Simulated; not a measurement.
# CaF2 (Fluorite, Fm-3m) under biaxial strain in the (001) plane, part 2 of 3

Aim: how do the optical modes of CaF2 (Fluorite, Fm-3m) shift and split under this strain?

DFT LDA, scalar-relativistic, plane waves, PAW; PAW set soft_1.

So far. Step 3 (Tight relaxation): The forces vanish by symmetry and the pressure is -0.009 GPa, within the tolerances set. The cell now holds 12.59 Å³/atom.

## Step 4: Modes at rest

The modes at rest are the reference of the series, and the response to a field gives the dielectric tensor and the Born charges.

Input file input.yaml:

```yaml
crystal:
  lattice:
    - [0.0, 2.6627689184, 2.6627689184]
    - [2.6627689184, 0.0, 2.6627689184]
    - [2.6627689184, 2.6627689184, 0.0]
  atoms:
    - { symbol: F, position: [0.25, 0.25, 0.25] }
    - { symbol: F, position: [0.75, 0.75, 0.75] }
    - { symbol: Ca, position: [0.0, 0.0, 0.0] }
kpoints:
  mp_grid: { grid: [8, 8, 8] }
hamiltonian:
  xc: lda
  pseudopotentials: { kind: paw, paw: { folder: soft_1 }, xc_functional: pbe }
scf:
  occupations: { method: fixed }
output:
  eigenvalues: true
phonons:
  method: dfpt
  dielectric: true
  rigid_motions: translations
```

On the command line:

```sh
$ dft run input.yaml --threads 4 --pin off --max-ram 10240MiB --backend cpu --events-out ev --progress --plain --runs-dir out
```

Numbers of over 12 decimals in the logs are rounded to 6 here.

The program printed:

```text
[...]
Crystal: 3 atoms, lattice volume = 37.760 Å³
Basis set: ecut = 420 eV, 725 PW (Γ), exchange–correlation on 54×54×54 points (8 copies of the dense FFT grid, shifted against one another)
Bands: 16, of which v1, the nominal top of the filled ones, is band 12 counted from 1 (11 counted from 0)
Symmetry: 48 space group operations
k-points: 95 of 512 (irreducible under 4 space group operations, time reversal used)
[...]
SCF iter   1: F=—  HF=-3370.017438 eV  |F-HF|=—  |Δ(HF+E_count)|=         —  Δρ=1.78e-1  dr2=1.12e1  ethr=3.10e-3  ⟨swp⟩=4.7  Hψ=7775  notcnv=0  defer=164
[...]
SCF iter   9: F=-3366.665324 eV  HF=-3366.665324 eV  |F-HF|=7.73e-12  |Δ(HF+E_count)|=  3.27e-11  Δρ=1.31e-7  dr2=8.56e-12  ethr=1.00e-12  ⟨swp⟩=4.0  Hψ=6592  notcnv=0
SCF 1 converged in 9 iterations: F = -3366.665324 eV  dr2 = 8.56e-12
[...]
DFPT response loops at Γ: preconditioner auto → none (the input reference at scf.mixing.eps_inf says where Resta's filter doesn't serve); β = 0.50; Broyden in place of MSR1
SCF converged after 9 iterations
Free energy (F): -3366.665324 eV
[...]
Internal energy: -3366.665324 eV  (E = F + TS)
E sigma→0 (E₀):  -3366.665324 eV
Fermi energy:    3.664290 eV
[...]
--- Band table (eV; the first three rows and the last of 95) ---
  k-point 0: bands = [... 8 lower, 1.2480, 3.3924, 3.3924, 3.3924, 11.0432, 12.9857, 12.9857, 15.4658]
  k-point 1: bands = [... 8 lower, 1.4060, 3.1872, 3.3106, 3.3106, 11.4616, 13.0275, 13.0275, 15.2935]
  k-point 2: bands = [... 8 lower, 1.7776, 2.7606, 3.1069, 3.1069, 12.3835, 13.1244, 13.1244, 15.0115]
  k-point 94: bands = [... 8 lower, 2.5204, 2.5204, 3.3390, 3.5610, 12.1030, 13.6812, 13.9825, 13.9825]
--- Phonons (Γ-DFPT): 2 representative perturbations + reference, on 95 of 512 k-points (Σ response iterations 6) ---
  k mesh reduced under 4 symmetry operations, with k and −k counted as one. Each operation leaves every solved perturbation unchanged. A smaller set is not considered because the run solves the response to a homogeneous field
  ASR residual: 7.534e-5 → 0.000e0 eV/Å²; symmetrization residual: 9.118e-7 eV/Å²
  ASR residual per site (eV/Å²): 7.53e-5 7.53e-5 3.77e-5
  Γ frequencies (cm⁻¹): 0.00 0.00 0.00 277.87 277.87 277.87 338.81 338.81 338.81
  ε∞ (high-frequency dielectric tensor):
        2.369646    -0.000000    -0.000000
        0.000000     2.369646     0.000000
        0.000000    -0.000000     2.369646
  ε⁰ (static dielectric tensor: ions relaxed, cell fixed):
        7.271850    -0.000000     0.000000
       -0.000000     7.271850    -0.000000
        0.000000    -0.000000     7.271850
  ε⁰ − ε∞ (ionic part):
        4.902204    -0.000000     0.000000
       -0.000000     4.902204    -0.000000
        0.000000    -0.000000     4.902204
  softest optical mode at Γ: 277.87 cm⁻¹; the repairs (sum rule, projections) moved no ω² at Γ by more than (1.09 cm⁻¹)²
  Born effective charges Z* (e; rows j = field, columns β = displacement):
    site 0:
        -1.19008   -0.00000    0.00000
         0.00000   -1.19008    0.00000
         0.00000   -0.00000   -1.19008
    site 1:
        -1.19008    0.00000   -0.00000
         0.00000   -1.19008    0.00000
         0.00000   -0.00000   -1.19008
    site 2:
         2.38017   -0.00000   -0.00000
         0.00000    2.38017   -0.00000
         0.00000    0.00000    2.38017
  Z* charge neutrality: 1.712e-5 e pre-enforcement
  k-mesh period / interband length: 30.1 Å / 0.87 Å = 34.60 at k = (0.0000, 0.0000, 0.0000), direct gap 7.651 eV — 14 or more, which is no proof of convergence
  optical modes at Γ without the LO–TO term, one row a degenerate level:
      ω (cm⁻¹)  modes    IR ((D/Å)²/amu)
        277.87      3            20.1028
        338.81      3             0.0000
  optical modes at Γ + LO–TO along q̂ = [1.0000, 0.0000, 0.0000]:
      ω (cm⁻¹)  modes    IR ((D/Å)²/amu)
        277.87      2            13.4019
        338.81      3             0.0000
        486.76      1             6.7009
  optical modes at Γ + LO–TO along q̂ = [0.0000, 1.0000, 0.0000]:
      ω (cm⁻¹)  modes    IR ((D/Å)²/amu)
        277.87      2            13.4019
        338.81      3             0.0000
        486.76      1             6.7009
  optical modes at Γ + LO–TO along q̂ = [0.0000, 0.0000, 1.0000]:
      ω (cm⁻¹)  modes    IR ((D/Å)²/amu)
        277.87      2            13.4019
        338.81      3             0.0000
        486.76      1             6.7009
```

Elapsed: 16 s, on 4 threads of Intel Xeon at 2.50GHz (Skylake/Cascade Lake), shared host; peak memory 0.52 GiB.

The column dr2 measures how far the density is from self-consistency, as an energy; F and HF (Harris–Foulkes) agree once it is small.

This step gave:

```
sum-rule residual before enforcement                    : 7.53e-5 eV/Å²
miss of the charge sum rule                             : 1.71e-5 e
point group                                             : m-3m
highest optical mode at the zone centre (no LO-TO term) : 338.8 cm⁻¹
lowest optical zone-centre mode                         : 277.9 cm⁻¹
mean high-frequency dielectric constant                 : 2.370
largest Born charge (third of the trace)                : 2.380 e
mean static dielectric constant                         : 7.272
top of the zone-centre spectrum with the field          : 486.8 cm⁻¹
```

Without the LO-TO term. Patterns of degenerate modes are one choice out of their space. Modes at Γ, with each element's share of the kinetic energy:

| mode | frequency (cm⁻¹) | symmetry | F % | Ca % |
| --- | --- | --- | --- | --- |
| 1 | 0.0 | acoustic | 49 | 51 |
| 2 | 0.0 | acoustic | 49 | 51 |
| 3 | 0.0 | acoustic | 49 | 51 |
| 4 | 277.9 | T1u | 51 | 49 |
| 5 | 277.9 | T1u | 51 | 49 |
| 6 | 277.9 | T1u | 51 | 49 |
| 7 | 338.8 | T2g | 100 | 0 |
| 8 | 338.8 | T2g | 100 | 0 |
| 9 | 338.8 | T2g | 100 | 0 |

Displacements in mode 6 (277.9 cm⁻¹), the largest set to 1:
```
F1  -1.00  0.00  0.00
F2  -1.00  0.00  0.00
Ca3  0.95  0.00  0.00
```

Displacements in mode 8 (338.8 cm⁻¹), the largest set to 1:
```
F1   0.00  0.06 -1.00
F2   0.00 -0.06  1.00
Ca3  0.00  0.00  0.00
```

Optical modes at the zone centre, without and with the macroscopic field of the longitudinal modes; each column is sorted by frequency, so a row need not hold one and the same mode. Modes with and without the field, by row:

| rank among optical modes | no field (cm⁻¹) | q along (1, 0, 0) (cm⁻¹) |
| --- | --- | --- |
| 1 | 277.9 | 277.9 |
| 2 | 277.9 | 277.9 |
| 3 | 277.9 | 338.8 |
| 4 | 338.8 | 338.8 |
| 5 | 338.8 | 338.8 |
| 6 | 338.8 | 486.8 |

Born charge (rows field, columns displacement) (e), principal values of the symmetric part by kind of site:

| atom | atoms with these values | low | middle | high | mean |
| --- | --- | --- | --- | --- | --- |
| F1 | 2 | -1.19 | -1.19 | -1.19 | -1.19 |
| Ca3 | 1 | 2.38 | 2.38 | 2.38 | 2.38 |

In full for Ca3:

```
2.38 0.00 0.00
0.00 2.38 0.00
0.00 0.00 2.38
```

High-frequency dielectric tensor:

```
2.37 0.00 0.00
0.00 2.37 0.00
0.00 0.00 2.37
```

Static dielectric tensor (ions relaxed, fixed cell):

```
7.27 0.00 0.00
0.00 7.27 0.00
0.00 0.00 7.27
```

Transverse modes. Infrared lines, with heights relative to the strongest:

| position (cm⁻¹) | label | relative intensity |
| --- | --- | --- |
| 278 | T1u | 100 |
| 339 | T2g | 0.0 |

Before it was imposed, the acoustic sum rule was missed by 7.5e-5 eV/Å² and the charge sum rule by 1.7e-5 e. Small misses are needed for a sound result but don't prove that mesh and cutoff are converged. The lowest optical mode is real, 278 cm⁻¹.

## Step 5: A member of the series: biaxial strain of +4 % in the (001) plane

The cell takes a biaxial strain of +4 % in the (001) plane. The strained lengths are held, while the rest of the cell and the atoms relax.

input.yaml, the sections that differ from step 4:

```yaml
crystal:
  lattice:
    - [0.0, 2.7692796752, 2.6162162446]
    - [2.7692796752, 0.0, 2.6162162446]
    - [2.7692796752, 2.7692796752, 0.0]
  atoms:
    - { symbol: F, position: [0.25, 0.25, 0.25] }
    - { symbol: F, position: [0.75, 0.75, 0.75] }
    - { symbol: Ca, position: [0.0, 0.0, 0.0] }
  conventional_axes: [[-1, 1, 1], [1, -1, 1], [1, 1, -1]]
output:
  forces: true
  stress: true
  eigenvalues: true
relax:
  adjacent_minimum: "off"
  f_tol: 0.001
  max_steps: 60
  cell: { stress_tol: 0.01, fix: [a, b, gamma] }
# kpoints, hamiltonian, scf: as in step 4
# phonons: removed
```

The program printed:

```text
[...]
Crystal: 3 atoms, lattice volume = 40.127 Å³
Basis set: ecut = 420 eV, 789 PW (Γ)
Bands: 16, of which v1, the nominal top of the filled ones, is band 12 counted from 1 (11 counted from 0)
Symmetry: 16 space group operations
[...]
k-points: 59 of 512
[...]
--- Relaxed structure (4 steps of the walk, 4 accepted, 2 SCFs on fresh bases) ---
[...]
cell:  # Å, volume = 39.9198 Å³
    - [0.0, 2.7692796752, 2.602703]
    - [2.7692796752, 0.0, 2.602703]
    - [2.7692796752, 2.7692796752, 0.0]
  atoms:
    - { symbol: F, position: [0.25, 0.25, 0.25] }
    - { symbol: F, position: [0.750000, 0.750000, 0.750000] }
    - { symbol: Ca, position: [0, 0, 0] }
[key lines of the parts left out:]
SCF converged after 6 iterations
Free energy (F): -3366.591702 eV
Fermi energy:    3.375685 eV
P = ⅓ Tr σ = -4.9504 GPa (-49.504 kbar)
```

It took 8.9 s on 4 threads; peak memory 0.35 GiB; 26 s of CPU time.

The steps of the relaxation:

| step | energy less that of the first step (eV) | largest force component (eV/Å) | pressure (GPa) | volume (Å³) |
| --- | --- | --- | --- | --- |
| 1 | 0.0000 | 0.0000 | -5.35 | 40.13 |
| 2 | -0.0012 | 0.0000 | -4.91 | 39.92 |
| 3 | -0.0012 | 0.0000 | -4.94 | 39.93 |
| 4* | -0.0005 | 0.0000 | -4.97 | 39.93 |
| 5 | -0.0006 | 0.0000 | -4.95 | 39.92 |
| 6* | -0.0006 | 0.0000 | -4.95 | 39.92 |

Relaxation steps marked * repeat the geometry before them on a plane-wave basis chosen anew for their cell, so energy and pressure can jump there.

Forces are held to the 16 operations that the run works with; a distortion that breaks them can't arise in this run.

| conventional cell, symmetrised | before | after | change |
| --- | --- | --- | --- |
| a (Å) | 3.916 | 3.916 | +0.0 % |
| b (Å) | 3.916 | 3.916 | +0.0 % |
| c (Å) | 5.232 | 5.205 | -0.5 % |
| volume (Å³/atom) | 13.38 | 13.31 | -0.5 % |

Final coordinates:

```xyz
3
Lattice="0.0000 2.7693 2.6027 2.7693 0.0000 2.6027 2.7693 2.7693 0.0000" Properties=species:S:1:pos:R:3 pbc="T T T"
F     1.3846    1.3846    1.3014
F     4.1539    4.1539    3.9041
Ca    0.0000    0.0000    0.0000
```

Numbers from this step:

```
pressure          : -4.950 GPa
gap on the k-mesh : 6.705 eV
volume per atom   : 13.31 Å³
```

The forces vanish by symmetry.

## Step 6: Modes of this member: biaxial strain of +4 % in the (001) plane

The zone-centre modes follow for biaxial strain of +4 % in the (001) plane, with the response to a field.

input.yaml, the sections that differ from step 5:

```yaml
crystal:
  lattice:
    - [0.0, 2.7692796752, 2.6027025751]
    - [2.7692796752, 0.0, 2.6027025751]
    - [2.7692796752, 2.7692796752, 0.0]
  atoms:
    - { symbol: F, position: [0.25, 0.25, 0.25] }
    - { symbol: F, position: [0.75, 0.75, 0.75] }
    - { symbol: Ca, position: [0.0, 0.0, 0.0] }
output:
  eigenvalues: true
phonons:
  method: dfpt
  dielectric: true
  rigid_motions: translations
# kpoints, hamiltonian, scf: as in step 5
# relax: removed
```

The program printed:

```text
[...]
Crystal: 3 atoms, lattice volume = 39.920 Å³
Basis set: ecut = 420 eV, 789 PW (Γ), exchange–correlation on 54×54×54 points (8 copies of the dense FFT grid, shifted against one another)
Bands: 16, of which v1, the nominal top of the filled ones, is band 12 counted from 1 (11 counted from 0)
Symmetry: 16 space group operations
k-points: 260 of 512 (irreducible under 1 space group operation, time reversal used)
[...]
SCF iter   1: F=—  HF=-3370.042902 eV  |F-HF|=—  |Δ(HF+E_count)|=         —  Δρ=1.79e-1  dr2=1.21e1  ethr=3.10e-3  ⟨swp⟩=4.9  Hψ=21243  notcnv=0  defer=467
[...]
SCF iter   9: F=-3366.591701 eV  HF=-3366.591701 eV  |F-HF|=5.64e-11  |Δ(HF+E_count)|=  5.83e-10  Δρ=3.69e-7  dr2=6.20e-11  ethr=1.00e-12  ⟨swp⟩=8.4  Hψ=27360  notcnv=0
SCF 1 converged in 9 iterations: F = -3366.591701 eV  dr2 = 6.20e-11
[...]
NSCF: frozen V_eff on 3 k-points
[...]
SCF converged after 9 iterations
Free energy (F): -3366.591701 eV
[...]
Internal energy: -3366.591701 eV  (E = F + TS)
E sigma→0 (E₀):  -3366.591701 eV
Fermi energy:    3.375678 eV
[...]
--- Band table (eV; the first three rows and the last of 260) ---
  k-point 0: bands = [... 8 lower, 0.9528, 2.7067, 2.7067, 3.1630, 10.0811, 11.9897, 12.4714, 14.3480]
  k-point 1: bands = [... 8 lower, 1.0707, 2.5563, 2.6407, 3.0327, 10.4839, 12.0565, 12.4791, 14.2160]
  k-point 2: bands = [... 8 lower, 1.3689, 2.2093, 2.4799, 2.7530, 11.3826, 12.2190, 12.5013, 13.9685]
  k-point 259: bands = [... 8 lower, 1.7797, 1.8115, 2.2316, 2.2755, 12.4106, 12.4540, 12.8547, 13.4933]
[...]
k mesh reduced under 1 symmetry operation, with k and −k counted as one. Each operation leaves every solved perturbation unchanged. A smaller set is not considered because the run solves the response to a homogeneous field
  ASR residual: 2.395e-4 → 0.000e0 eV/Å²; symmetrization residual: 1.399e-6 eV/Å²
  ASR residual per site (eV/Å²): 2.40e-4 2.40e-4 1.15e-4
  Γ frequencies (cm⁻¹): 0.00 0.00 0.00 234.64 236.09 236.09 287.96 287.96 349.15
  ε∞ (high-frequency dielectric tensor):
        2.358618     0.000000     0.000000
        0.000000     2.358618     0.000000
        0.000000     0.000000     2.287365
  ε⁰ (static dielectric tensor: ions relaxed, cell fixed):
        8.919885    -0.000000    -0.000000
       -0.000000     8.919885     0.000000
       -0.000000     0.000000     8.327279
  ε⁰ − ε∞ (ionic part):
        6.561267    -0.000000    -0.000000
       -0.000000     6.561267     0.000000
       -0.000000     0.000000     6.039915
[...]
Born effective charges Z* (e; rows j = field, columns β = displacement):
    site 0:
        -1.20282    0.00000    0.00000
         0.00000   -1.20282   -0.00000
         0.00000    0.00000   -1.14692
    site 1:
        -1.20282    0.00000    0.00000
         0.00000   -1.20282    0.00000
         0.00000    0.00000   -1.14692
    site 2:
         2.40563    0.00000    0.00000
         0.00000    2.40563   -0.00000
         0.00000   -0.00000    2.29384
  Z* charge neutrality: 2.164e-5 e pre-enforcement
[...]
optical modes at Γ without the LO–TO term, one row a degenerate level:
      ω (cm⁻¹)  modes    IR ((D/Å)²/amu)
        234.64      1             6.2237
        236.09      2            13.6902
        287.96      2             0.0000
        349.15      1             0.0000
  optical modes at Γ + LO–TO along q̂ = [1.0000, 0.0000, 0.0000]:
      ω (cm⁻¹)  modes    IR ((D/Å)²/amu)
        234.64      1             6.2237
        236.09      1             6.8451
        287.96      2             0.0000
        349.15      1             0.0000
        459.13      1             6.8451
  optical modes at Γ + LO–TO along q̂ = [0.0000, 1.0000, 0.0000]:
      ω (cm⁻¹)  modes    IR ((D/Å)²/amu)
        234.64      1             6.2237
        236.09      1             6.8451
        287.96      2             0.0000
        349.15      1             0.0000
        459.13      1             6.8451
  optical modes at Γ + LO–TO along q̂ = [0.0000, 0.0000, 1.0000]:
      ω (cm⁻¹)  modes    IR ((D/Å)²/amu)
        236.09      2            13.6902
        287.96      2             0.0000
        349.15      1             0.0000
        447.69      1             6.2237
```

Elapsed: 70 s, on 4 threads; peak memory 0.84 GiB.

This step gave:

| Property | Result |
| --- | --- |
| sum-rule residual before enforcement | 2.40e-4 eV/Å² |
| miss of the charge sum rule | 2.16e-5 e |
| point group | 4/mmm |
| highest optical mode at the zone centre (no LO-TO term) | 349.1 cm⁻¹ |
| lowest optical zone-centre mode | 234.6 cm⁻¹ |
| mean high-frequency dielectric constant | 2.335 |
| largest Born charge (third of the trace) | 2.368 e |
| mean static dielectric constant | 8.722 |
| top of the zone-centre spectrum with the field | 459.1 cm⁻¹ |

Without the LO-TO term. Patterns of degenerate modes are one choice out of their space. The modes at Γ (shares of kinetic energy by element, %):

| mode | frequency (cm⁻¹) | symmetry | F % | Ca % |
| --- | --- | --- | --- | --- |
| 1 | 0.0 | acoustic | 49 | 51 |
| 2 | 0.0 | acoustic | 49 | 51 |
| 3 | 0.0 | acoustic | 49 | 51 |
| 4 | 234.6 | A2u | 51 | 49 |
| 5 | 236.1 | Eu | 51 | 49 |
| 6 | 236.1 | Eu | 51 | 49 |
| 7 | 288.0 | Eg | 100 | 0 |
| 8 | 288.0 | Eg | 100 | 0 |
| 9 | 349.1 | B1g | 100 | 0 |

Displacements in mode 4 (234.6 cm⁻¹), the largest set to 1:
```
F1   0.00  0.00 -1.00
F2   0.00  0.00 -1.00
Ca3  0.00  0.00  0.95
```

Displacements in mode 6 (236.1 cm⁻¹), the largest set to 1:
```
F1  -1.00  0.00  0.00
F2  -1.00  0.00  0.00
Ca3  0.95  0.00  0.00
```

Transverse modes. Lines of the infrared spectrum (strongest = 100):

| position (cm⁻¹) | relative intensity |
| --- | --- |
| 235 | 45 |
| 236 | 100 |
| 288 | 0.0 |
| 349 | 0.0 |

Without the LO-TO term the lowest optical mode is real, 235 cm⁻¹, and the highest lies at 349.1 cm⁻¹.

## Step 7: A member of the series: biaxial strain of -4 % in the (001) plane

The cell takes a biaxial strain of -4 % in the (001) plane. The strained lengths are held, while the rest of the cell and the atoms relax.

input.yaml, the sections that differ from step 6:

```yaml
crystal:
  lattice:
    - [0.0, 2.5562581616, 2.7171982174]
    - [2.5562581616, 0.0, 2.7171982174]
    - [2.5562581616, 2.5562581616, 0.0]
  atoms:
    - { symbol: F, position: [0.25, 0.25, 0.25] }
    - { symbol: F, position: [0.75, 0.75, 0.75] }
    - { symbol: Ca, position: [0.0, 0.0, 0.0] }
  conventional_axes: [[-1, 1, 1], [1, -1, 1], [1, 1, -1]]
output:
  forces: true
  stress: true
  eigenvalues: true
relax:
  adjacent_minimum: "off"
  f_tol: 0.001
  max_steps: 60
  cell: { stress_tol: 0.01, fix: [a, b, gamma] }
# kpoints, hamiltonian, scf: as in step 6
# phonons: removed
```

The program printed:

```text
[...]
Crystal: 3 atoms, lattice volume = 35.511 Å³
Basis set: ecut = 420 eV, 709 PW (Γ)
Bands: 16, of which v1, the nominal top of the filled ones, is band 12 counted from 1 (11 counted from 0)
Symmetry: 16 space group operations
[...]
k-points: 59 of 512
[...]
--- Relaxed structure (4 steps of the walk, 4 accepted, 2 SCFs on fresh bases) ---
[...]
cell:  # Å, volume = 35.7692 Å³
    - [0.0, 2.5562581616, 2.736971]
    - [2.5562581616, 0, 2.736971]
    - [2.5562581616, 2.5562581616, 0]
  atoms:
    - { symbol: F, position: [0.25, 0.25, 0.25] }
    - { symbol: F, position: [0.750000, 0.750000, 0.750000] }
    - { symbol: Ca, position: [0, 0, 0] }
[key lines of the parts left out:]
SCF converged after 5 iterations
Free energy (F): -3366.581680 eV
Fermi energy:    4.447128 eV
P = ⅓ Tr σ = 6.1948 GPa (61.948 kbar)
```

Wall time 8.8 s (4 threads); peak memory 0.34 GiB; 26 s of CPU time.

Relaxation path:

| step | energy less that of the first step (eV) | largest force component (eV/Å) | pressure (GPa) | volume (Å³) |
| --- | --- | --- | --- | --- |
| 1 | 0.0000 | 0.0000 | 7.15 | 35.51 |
| 2 | -0.0005 | 0.0000 | 6.30 | 35.73 |
| 3 | -0.0004 | 0.0000 | 6.19 | 35.76 |
| 4* | -0.0012 | 0.0000 | 6.24 | 35.76 |
| 5 | -0.0012 | 0.0000 | 6.19 | 35.77 |
| 6* | -0.0013 | 0.0000 | 6.19 | 35.77 |

Relaxation steps marked * repeat the geometry before them on a plane-wave basis chosen anew for their cell, so energy and pressure can jump there.

The run keeps the 16 symmetry operations that it works with, so distortions that break them were not tested.

| conventional cell, symmetrised | before | after | change |
| --- | --- | --- | --- |
| a (Å) | 3.615 | 3.615 | -0.0 % |
| b (Å) | 3.615 | 3.615 | -0.0 % |
| c (Å) | 5.434 | 5.474 | +0.7 % |
| volume (Å³/atom) | 11.84 | 11.92 | +0.7 % |

The relaxed structure:

```
F Ca
1.0
     0.00000    2.55626    2.73697
     2.55626    0.00000    2.73697
     2.55626    2.55626    0.00000
F Ca
2 1
Direct
  0.25000 0.25000 0.25000
  0.75000 0.75000 0.75000
  0.00000 0.00000 0.00000
```

This step gave:

```yaml
pressure: 6.195 GPa
gap_on_the_k_mesh: 7.397 eV
volume_per_atom: 11.92 Å³
```

The forces vanish by symmetry.

The cell grew by 0.7 % in volume.

(Part 2 of 3 ends here.)

[Logs are printed without paths, hosts, clocks, repeated set-up lines and the standing remarks that a program may print on its own settings, such as how far it seeks lower states.]

[Hosts, paths, dates, database ids (printed as entryN), source tags and the programs' standing remarks are cut or masked in the printed files.]
